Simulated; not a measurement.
# AlH3 (R-3c): V_H, q = +1

Aim: the structure, spin and electronic states of V_H in AlH3 (R-3c) with charge +1. The model is a cell of 64 host atoms with 1 H taken out.

Program: an electronic-structure code. Level of theory: plane-wave PAW DFT, r2SCAN; relaxation and single points of a defect supercell at fixed charge in a uniform background. Results are calculated unless marked as measured.

## (1) Set-up

The cell holds 63 atoms: 16 Al and 47 H. Cell: a = 9.364 Å, b = 9.364 Å, c = 9.364 Å, α = 56.5°, β = 56.5°, γ = 56.5°. It derives from AlH3 (space group R-3c). Nearest the centre at fractional (0.375, 0.561, 0.689): Al57 at 1.71 Å, Al25 at 1.71 Å, H28 at 2.41 Å, H23 at 2.41 Å, H30 at 2.41 Å, H13 at 2.41 Å, H55 at 2.42 Å, H27 at 2.42 Å. The cell carries charge +1.

The host's dielectric constants go in as inputs: (4.62, 4.62, 4.82) for the electrons alone, (11.29, 11.29, 13.67) with the ions, computed on the host (DFPT, PBEsol).

The cell's shortest repeat is 8.9 Å.

## (2) Relaxing the atoms, r2SCAN

Each atom starts 0.05 Å or so off its site in a random direction: a symmetric start keeps its symmetry, and would miss off-centre moves and Jahn–Teller distortions. Forces are taken at the zone centre alone. The cell holds 1 electron fewer than the neutral one, with a uniform background that keeps it neutral on the whole.

Contents of qp1.relax/input.yaml:

```yaml
crystal:
  lattice:
    - [4.43282731, 2.55929407, 7.84086129]
    - [-4.43282731, 2.55929407, 7.84086129]
    - [0.0, -5.11858805, 7.84086132]
  atoms:
    - { symbol: Al, position: [0.25, 0.25, 0.25] }
    - { symbol: Al, position: [0.0, 0.0, 0.0] }
    - { symbol: H, position: [0.18866411, 0.375, 0.06133589] }
    - { symbol: H, position: [0.375, 0.06133589, 0.18866411] }
    - { symbol: H, position: [0.43866411, 0.31133589, 0.125] }
    - { symbol: H, position: [0.125, 0.43866411, 0.31133589] }
    - { symbol: H, position: [0.31133589, 0.125, 0.43866411] }
    - { symbol: H, position: [0.06133589, 0.18866411, 0.375] }
    - { symbol: Al, position: [0.25, 0.25, 0.75] }
    - { symbol: Al, position: [0.0, 0.0, 0.5] }
    - { symbol: H, position: [0.18866411, 0.375, 0.56133589] }
    - { symbol: H, position: [0.375, 0.06133589, 0.68866411] }
    - { symbol: H, position: [0.43866411, 0.31133589, 0.625] }
    - { symbol: H, position: [0.125, 0.43866411, 0.81133589] }
    - { symbol: H, position: [0.31133589, 0.125, 0.93866411] }
    - { symbol: H, position: [0.06133589, 0.18866411, 0.875] }
    - { symbol: Al, position: [0.25, 0.75, 0.25] }
    - { symbol: Al, position: [0.0, 0.5, 0.0] }
    - { symbol: H, position: [0.18866411, 0.875, 0.06133589] }
    - { symbol: H, position: [0.375, 0.56133589, 0.18866411] }
    - { symbol: H, position: [0.43866411, 0.81133589, 0.125] }
    - { symbol: H, position: [0.125, 0.93866411, 0.31133589] }
    - { symbol: H, position: [0.31133589, 0.625, 0.43866411] }
    - { symbol: H, position: [0.06133589, 0.68866411, 0.375] }
    - { symbol: Al, position: [0.25, 0.75, 0.75] }
    - { symbol: Al, position: [0.0, 0.5, 0.5] }
    - { symbol: H, position: [0.18866411, 0.875, 0.56133589] }
    - { symbol: H, position: [0.43866411, 0.81133589, 0.625] }
    - { symbol: H, position: [0.125, 0.93866411, 0.81133589] }
    - { symbol: H, position: [0.31133589, 0.625, 0.93866411] }
    - { symbol: H, position: [0.06133589, 0.68866411, 0.875] }
    - { symbol: Al, position: [0.75, 0.25, 0.25] }
    - { symbol: Al, position: [0.5, 0.0, 0.0] }
    - { symbol: H, position: [0.68866411, 0.375, 0.06133589] }
    - { symbol: H, position: [0.875, 0.06133589, 0.18866411] }
    - { symbol: H, position: [0.93866411, 0.31133589, 0.125] }
    - { symbol: H, position: [0.625, 0.43866411, 0.31133589] }
    - { symbol: H, position: [0.81133589, 0.125, 0.43866411] }
    - { symbol: H, position: [0.56133589, 0.18866411, 0.375] }
    - { symbol: Al, position: [0.75, 0.25, 0.75] }
    - { symbol: Al, position: [0.5, 0.0, 0.5] }
    - { symbol: H, position: [0.68866411, 0.375, 0.56133589] }
    - { symbol: H, position: [0.875, 0.06133589, 0.68866411] }
    - { symbol: H, position: [0.93866411, 0.31133589, 0.625] }
    - { symbol: H, position: [0.625, 0.43866411, 0.81133589] }
    - { symbol: H, position: [0.81133589, 0.125, 0.93866411] }
    - { symbol: H, position: [0.56133589, 0.18866411, 0.875] }
    - { symbol: Al, position: [0.75, 0.75, 0.25] }
    - { symbol: Al, position: [0.5, 0.5, 0.0] }
    - { symbol: H, position: [0.68866411, 0.875, 0.06133589] }
    - { symbol: H, position: [0.875, 0.56133589, 0.18866411] }
    - { symbol: H, position: [0.93866411, 0.81133589, 0.125] }
    - { symbol: H, position: [0.625, 0.93866411, 0.31133589] }
    - { symbol: H, position: [0.81133589, 0.625, 0.43866411] }
    - { symbol: H, position: [0.56133589, 0.68866411, 0.375] }
    - { symbol: Al, position: [0.75, 0.75, 0.75] }
    - { symbol: Al, position: [0.5, 0.5, 0.5] }
    - { symbol: H, position: [0.68866411, 0.875, 0.56133589] }
    - { symbol: H, position: [0.875, 0.56133589, 0.68866411] }
    - { symbol: H, position: [0.93866411, 0.81133589, 0.625] }
    - { symbol: H, position: [0.625, 0.93866411, 0.81133589] }
    - { symbol: H, position: [0.81133589, 0.625, 0.93866411] }
    - { symbol: H, position: [0.56133589, 0.68866411, 0.875] }
  host:
    repeats: [2, 2, 2]
    atoms:
      - { symbol: Al, position: [0.5, 0.5, 0.5] }
      - { symbol: Al, position: [0.0, 0.0, 0.0] }
      # ... 6 more atoms of the perfect host
total_charge: 1
basis:
  ecutwfc: 500
  xc_grid: 2
hamiltonian:
  xc: r2scan
kpoints:
  mp_grid: { grid: [1, 1, 1] }
scf:
  occupations: { method: fixed }
  max_iter: 80
output:
  forces: true
  charged_corrections:
    epsilon: [4.62, 4.62, 4.82]
    static_epsilon: [11.29, 11.29, 13.67]
    defect_position: [0.375, 0.55869, 0.69131]
relax:
  f_tol: 0.03
  max_steps: 80
  random_displacement: { amplitude: 0.05, seed: 4258 }
checkpoint:
  write: "../qp1.relax.run"
  compress: false
  write_wavefunctions: true
  write_every: 100000
```

On the command line:

```bash
$ dft run input.yaml --threads 2 --pin off --max-ram 3768MiB --backend cpu --events-out ev --progress --plain --runs-dir out
```

Numbers of over 12 decimals in the logs are rounded to 6 here.

What it wrote:

```text
[... repeated set-up lines and file paths are left out, and long positions are rounded to six places ...]
Engine: dft, aarch64-unknown-linux-gnu
Pseudopotentials: kind: paw
Pseudopotential: Al, paw, valence charge 3, recommended cutoff 500 eV (meta_gga), Al.paw
Pseudopotential: H, paw, valence charge 1, recommended cutoff 500 eV (meta_gga), H.paw
Functional definition: r2SCAN
  parameter k0 = 0.174
  parameter k1 = 0.065
  parameter a1 = 4.9479
  exchange = r2scan_x(k0 = k0, k1 = k1, a1 = a1)
  correlation = r2scan_c
Crystal: 63 atoms, lattice volume = 533.723 Å³
Basis set: ecut = 500 eV, 13541 PW (Γ), exchange–correlation on 144×144×144 points (8 copies of the dense FFT grid, shifted against one another)
Bands: 110, of which v1, the nominal top of the filled ones, is band 47 counted from 1 (46 counted from 0)
Symmetry: 1 space group operations
k-points: 1
Non-local potential: Al, projectors of the file, l = 0: 2, l = 1: 2, l = 2: 1
Non-local potential: H, projectors of the file, l = 0: 2, l = 1: 1
PAW form: soft (Blöchl's): semilocal exchange-correlation on the pseudo side does not see the compensation charge
PAW frozen core: Al, regenerated for the run's functional (the file was generated under x = pbe(κ = 0.804, μ = 0.219515), c = pbe(β = 0.066725))
PAW one-centre angular grid: Al, 302 points (default); XC on 160 Gauss nodes
PAW one-centre angular grid: H, 302 points (default); XC on 160 Gauss nodes
Initial density: superposition of atomic densities (neutral atoms scaled as one to the charged cell's electrons: chi_scale 0, normalization atom), corrected by the library's trained network
Initial wavefunctions: pseudopotential atomic-orbital guess
Functional: x = r2scan, c = r2scan; τ floored in thin density (d = 2e-4 eV/Å³)
SCF iter   1: F=—  HF=-9399.634751 eV  |F-HF|=—  |Δ(HF+E_count)|=         —  Δρ=9.92e-3  dr2=1.43e0  dr2_τ=2.61e-1  ethr=1.77e-3  ⟨swp⟩=5.0  Hψ=373  notcnv=0  defer=60
preconditioner: auto → Resta (q_TF=auto, 2.043 Å⁻¹)  ε∞=2.6  [insulator: Δε(μ)=2.770 eV  Ē_g=12.374 eV  n_scr=70 (ndim 8)  ℏωp=15.6 eV  f_vac=0.000  ε∞_Penn≈2.6]
SCF iter   2: F=—  HF=-9399.623276 eV  |F-HF|=—  |Δ(HF+E_count)|=   1.15e-2  Δρ=6.13e-3  dr2=3.42e-1  dr2_τ=1.51e-3  ethr=1.52e-3  ⟨swp⟩=3.0  Hψ=166  notcnv=0  defer=61
SCF iter   3: F=—  HF=-9399.579187 eV  |F-HF|=—  |Δ(HF+E_count)|=   4.41e-2  Δρ=1.12e-3  dr2=6.58e-3  dr2_τ=1.91e-4  ethr=3.64e-4  ⟨swp⟩=3.0  Hψ=85  notcnv=0  defer=61
SCF iter   4: F=—  HF=-9399.583003 eV  |F-HF|=—  |Δ(HF+E_count)|=   3.82e-3  Δρ=3.87e-4  dr2=9.50e-4  dr2_τ=1.45e-5  ethr=6.99e-6  ⟨swp⟩=2.0  Hψ=158  notcnv=0  defer=61
SCF iter   5: F=—  HF=-9399.583708 eV  |F-HF|=—  |Δ(HF+E_count)|=   7.05e-4  Δρ=5.46e-5  dr2=3.20e-5  dr2_τ=3.88e-7  ethr=1.01e-6  ⟨swp⟩=2.0  Hψ=104  notcnv=0  defer=61
SCF iter   6: F=-9399.583717 eV  HF=-9399.583717 eV  |F-HF|=5.22e-7  |Δ(HF+E_count)|=   8.59e-6  Δρ=1.73e-5  dr2=1.72e-6  dr2_τ=2.25e-8  ethr=2.39e-8  ⟨swp⟩=4.0  Hψ=252  notcnv=0
SCF 1 converged in 6 iterations: F = -9399.583717 eV  dr2 = 1.72e-6
  greatest PAW one-centre occupation: 0.388 electrons in one spin orbital (limit 2), on the H atom at site 46 (counted from 0), in its partial waves of l = 0
relax step   1: F+E_penalty+E_count = -9399.58371717 eV  Δ(F+E_penalty+E_count) = +0.000e0 eV  max|allowed force component| = 2.439e0 eV/Å  Δτ_max = 0.0000 Å  (6 SCF iters, dr2 threshold 2.25e-5 eV, accepted)
[... the SCF cycles and remarks between the steps are left out from here to the last step ...]
relax step   2: F+E_penalty+E_count = -9400.96723410 eV  Δ(F+E_penalty+E_count) = -1.384e0 eV  max|allowed force component| = 6.684e-1 eV/Å  Δτ_max = 0.1947 Å  (5 SCF iters, dr2 threshold 1.00e-4 eV, accepted)
relax step   3: F+E_penalty+E_count = -9401.31891047 eV  Δ(F+E_penalty+E_count) = -3.517e-1 eV  max|allowed force component| = 2.240e-1 eV/Å  Δτ_max = 0.2000 Å  (5 SCF iters, dr2 threshold 2.79e-5 eV, accepted)
relax step   4: F+E_penalty+E_count = -9401.37101787 eV  Δ(F+E_penalty+E_count) = -5.211e-2 eV  max|allowed force component| = 8.017e-2 eV/Å  Δτ_max = 0.0481 Å  (5 SCF iters, dr2 threshold 3.77e-6 eV, accepted)
SCF iter   1: F=—  HF=-9401.376477 eV  |F-HF|=—  |Δ(HF+E_count)|=         —  Δρ=1.34e-3  dr2=6.58e-3  dr2_τ=3.02e-4  ethr=7.84e-5  ⟨swp⟩=5.0  Hψ=202  notcnv=0  defer=61
SCF iter   2: F=—  HF=-9401.375928 eV  |F-HF|=—  |Δ(HF+E_count)|=   5.49e-4  Δρ=7.41e-4  dr2=2.03e-3  dr2_τ=2.32e-5  ethr=7.00e-6  ⟨swp⟩=2.0  Hψ=120  notcnv=0  defer=61
SCF iter   3: F=—  HF=-9401.375837 eV  |F-HF|=—  |Δ(HF+E_count)|=   9.12e-5  Δρ=3.73e-5  dr2=7.10e-6  dr2_τ=1.97e-7  ethr=2.16e-6  ⟨swp⟩=3.0  Hψ=102  notcnv=0  defer=56
SCF iter   4: F=—  HF=-9401.375931 eV  |F-HF|=—  |Δ(HF+E_count)|=   9.39e-5  Δρ=1.30e-5  dr2=9.12e-7  dr2_τ=2.05e-8  ethr=7.55e-9  ⟨swp⟩=2.0  Hψ=102  notcnv=0  defer=55
SCF iter   5: F=-9401.375932 eV  HF=-9401.375932 eV  |F-HF|=1.41e-8  |Δ(HF+E_count)|=   1.01e-6  Δρ=1.72e-6  dr2=1.89e-8  dr2_τ=4.78e-10  ethr=1.06e-10  ⟨swp⟩=2.0  Hψ=263  notcnv=0
SCF 5 converged in 5 iterations: F = -9401.375932 eV  dr2 = 1.89e-8
relax step   5: F+E_penalty+E_count = -9401.37593160 eV  Δ(F+E_penalty+E_count) = -4.914e-3 eV  max|allowed force component| = 1.253e-2 eV/Å  Δτ_max = 0.0192 Å  (5 SCF iters, accepted)
NSCF: frozen V_eff on 1 k-points
the band table was solved once a step of the walk had ended and its energy, with any forces and stress, was formed, with the checks that follow a solve (768 applications of the Hamiltonian). They found nothing against the state; [...]
iter 1 solved again at ethr=2.01e-11 eV; its pass at ethr=3.10e-3 eV (dr2=1.89e-8 eV) is discarded
SCF iter   1: F=—  HF=-9401.375932 eV  |F-HF|=—  |Δ(HF+E_count)|=         —  Δρ=1.72e-6  dr2=1.89e-8  dr2_τ=4.78e-10  ethr=2.01e-11  ⟨swp⟩=1.0  Hψ=308  notcnv=0
SCF iter   2: F=-9401.375932 eV  HF=-9401.375932 eV  |F-HF|=5.88e-9  |Δ(HF+E_count)|=   9.72e-9  Δρ=1.03e-6  dr2=7.27e-9  dr2_τ=9.80e-11  ethr=2.01e-11  ⟨swp⟩=3.0  Hψ=174  notcnv=0
SCF 6 converged in 2 iterations: F = -9401.375932 eV  dr2 = 7.27e-9
NSCF: frozen V_eff on 1 k-points
the band table was solved once a step of the walk had ended and its energy, with any forces and stress, was formed, with the checks that follow a solve (437 applications of the Hamiltonian). They found nothing against the state; [...]
SCF converged after 2 iterations
Free energy (F): -9401.375932 eV
Harris-Foulkes:  -9401.375932 eV  (|F-HF|=5.88e-9)
Internal energy: -9401.375932 eV  (E = F + TS)
E sigma→0 (E₀):  -9401.375932 eV
Fermi energy:    0.864441 eV
--- Per-component energies (eV) ---
  E_band       = -220.907169
  E_kinetic    = 1055.275877
  E_local      = -750.477451  (includes V_loc(G=0)·N_el)
  E_nonlocal   = 211.582124
  E_hartree    = 202.001529
  E_xc         = -1022.643001
  E_vxc        = -1099.546231  (∫ρ·V_xc dr)
  E_paw        = -7593.817740  (= ΣΔE_a)
  E_vpaw       = -86.666471  (= ΣTr[D̂ρ^β])
  E_aug_tail   = -0.022468  (compensation charges beyond the density's cutoff)
  E_vtau       = 44.944158  (kinetic-family band-sum trace: ∫τ·v_τ [+ j·A + Jᵃ·Aᵃ] dr)
  E_ewald      = -1502.313074
  E_core_change = -0.961729  (= ΣΔE_core)
  E_smearing   = -0.000000  (= −TS)
  E_closure    = 0.000000  (closes the sum)
  E_deformation_potential = 10.194547  (in the stress; not in F)
  Σ components = -9401.375932   (vs F -9401.375932, Δ=0.00e0)
--- Forces (eV/Å), atoms counted from 1 ---
  atom   1  Al     0.00016056    -0.00113602     0.00006094
  atom   2  Al    -0.00250767     0.00043114    -0.00422066
  [... 10 atoms left out ...]
  atom  13  H      0.00005760    -0.00202934     0.00143485
  [... 9 atoms left out ...]
  atom  23  H     -0.00230456     0.00612129    -0.00052612
  [... 1 atom left out ...]
  atom  25  Al     0.00452795    -0.01100318     0.00299903
  [... 1 atom left out ...]
  atom  27  H     -0.00071917     0.00121967    -0.00295810
  atom  28  H     -0.00482791     0.00544796    -0.00091281
  [... 1 atom left out ...]
  atom  30  H      0.00399960    -0.00198349    -0.00088386
  atom  31  H     -0.00169290    -0.00623639    -0.00034063
  [... 10 atoms left out ...]
  atom  42  H      0.00535086    -0.00205506     0.00035206
  [... 12 atoms left out ...]
  atom  55  H     -0.00076343    -0.00141092     0.00226648
  [... 1 atom left out ...]
  atom  57  Al     0.00827151    -0.00545303    -0.00084776
  [... 6 atoms left out ...]
  max |Σ_I F_I| component: 1.90e-4 eV/Å
--- Charged-cell corrections in eV (Makov–Payne, q = +1.000 e, ε = [11.290, 11.290, 13.670]) ---
  F (periodic)     = -9401.375932  (uncorrected; the corrections below are reported, never added to it)
  E_corr1          = +0.213037  (monopole, q²α_M/2ε̄L, of the cell on which ε is isotropic)
  F Makov-Payne    = -9401.162894  (F + E_corr1; no measured alignment; for a localised charge, not one spread in a band: unchecked)
  no potential alignment in this run, which stands beside a crystal: run the host's input off dft write-host-input, and read the two finished runs by dft place-levels (neither reads a slab, a wire or a sheet, whose cell leaves a vacuum)
--- Band table (eV) ---
  k-point 0: bands = ["-7.9953", "-6.0152", "-5.7899", "-5.6519", [... 102 left out ...] "12.6728", "12.7590", "13.1374", "13.3143"]
--- Relaxed structure (5 steps of the walk, 5 accepted, 0 SCFs on fresh bases) ---
  F+E_penalty+E_count = -9401.37593160 eV   max|allowed force component| = 1.253e-2 eV/Å
  atoms:
    - { symbol: Al, position: [0.250121, 0.247969, 0.251417] }
    - { symbol: Al, position: [-0.007446, 0.004973, 0.008875] }
    [... 10 atoms left out ...]
    - { symbol: H, position: [0.436810, 0.320280, 0.629740] }
    [... 9 atoms left out ...]
    - { symbol: H, position: [0.314609, 0.619880, 0.441883] }
    [... 1 atom left out ...]
    - { symbol: Al, position: [0.226044, 0.784983, 0.761381] }
    [... 1 atom left out ...]
    - { symbol: H, position: [0.192914, 0.863052, 0.566404] }
    - { symbol: H, position: [0.434717, 0.807981, 0.630024] }
    [... 1 atom left out ...]
    - { symbol: H, position: [0.312398, 0.620329, 0.929615] }
    - { symbol: H, position: [0.064907, 0.689370, 0.870784] }
    [... 10 atoms left out ...]
    - { symbol: H, position: [0.684561, 0.378981, 0.560344] }
    [... 12 atoms left out ...]
    - { symbol: H, position: [0.556438, 0.683406, 0.386763] }
    [... 1 atom left out ...]
    - { symbol: Al, position: [0.523232, 0.488408, 0.464936] }
    [... 6 atoms left out ...]
```

The job ended after 39 s (2 threads of Arm Neoverse V2, shared host; peak memory 0.76 GiB).

Relaxation path:

```
step  energy less that of the first step (eV)  largest force component (eV/Å)
   1                                   0.0000                          2.4387
   2                                  -1.3835                          0.6684
   3                                  -1.7352                          0.2240
   4                                  -1.7873                          0.0802
   5                                  -1.7922                          0.0125
```

The atoms that moved most (Å, from the sites as typed, ahead of the random displacement, the mean shift of all atoms taken out):

| atom | dx | dy | dz | length |
| --- | --- | --- | --- | --- |
| Al25 | -0.262 | -0.026 | 0.180 | 0.319 |
| Al57 | 0.153 | 0.214 | -0.180 | 0.319 |
| H29 | -0.201 | 0.097 | 0.107 | 0.247 |
| H37 | 0.017 | 0.222 | -0.108 | 0.247 |
| H35 | 0.076 | -0.132 | 0.000 | 0.153 |
| H13 | -0.049 | -0.002 | 0.097 | 0.108 |
| H30 | 0.024 | 0.041 | -0.095 | 0.107 |
| Al32 | 0.069 | 0.025 | -0.054 | 0.091 |

The largest force component ends at 0.0125 eV/Å, within the tolerance of 0.03 eV/Å. The energy fell by 1.79 eV, counted from the randomly displaced start.

Neighbours of the ideal centre at the end:

```csv
atom,distance (Å)
Al25,2.024
Al57,2.026
H30,2.302
H13,2.305
H55,2.337
H27,2.338
H28,2.374
H23,2.380
H42,2.392
H31,2.393
```

(Continued in part 2 of 2.)

[Logs are printed without paths, hosts, clocks, repeated set-up lines and the standing remarks that a program may print on its own settings, such as how far it seeks lower states.]

[Hosts, paths, dates, database ids (printed as entryN), source tags and the programs' standing remarks are cut or masked in the printed files.]

[A defect's name tells the site on which it was built; relaxed atoms can leave that site.]

[For some hosts the program warned that the k-mesh of the response run may be too coarse for force constants and the static dielectric constant; such warnings are not shown here.]
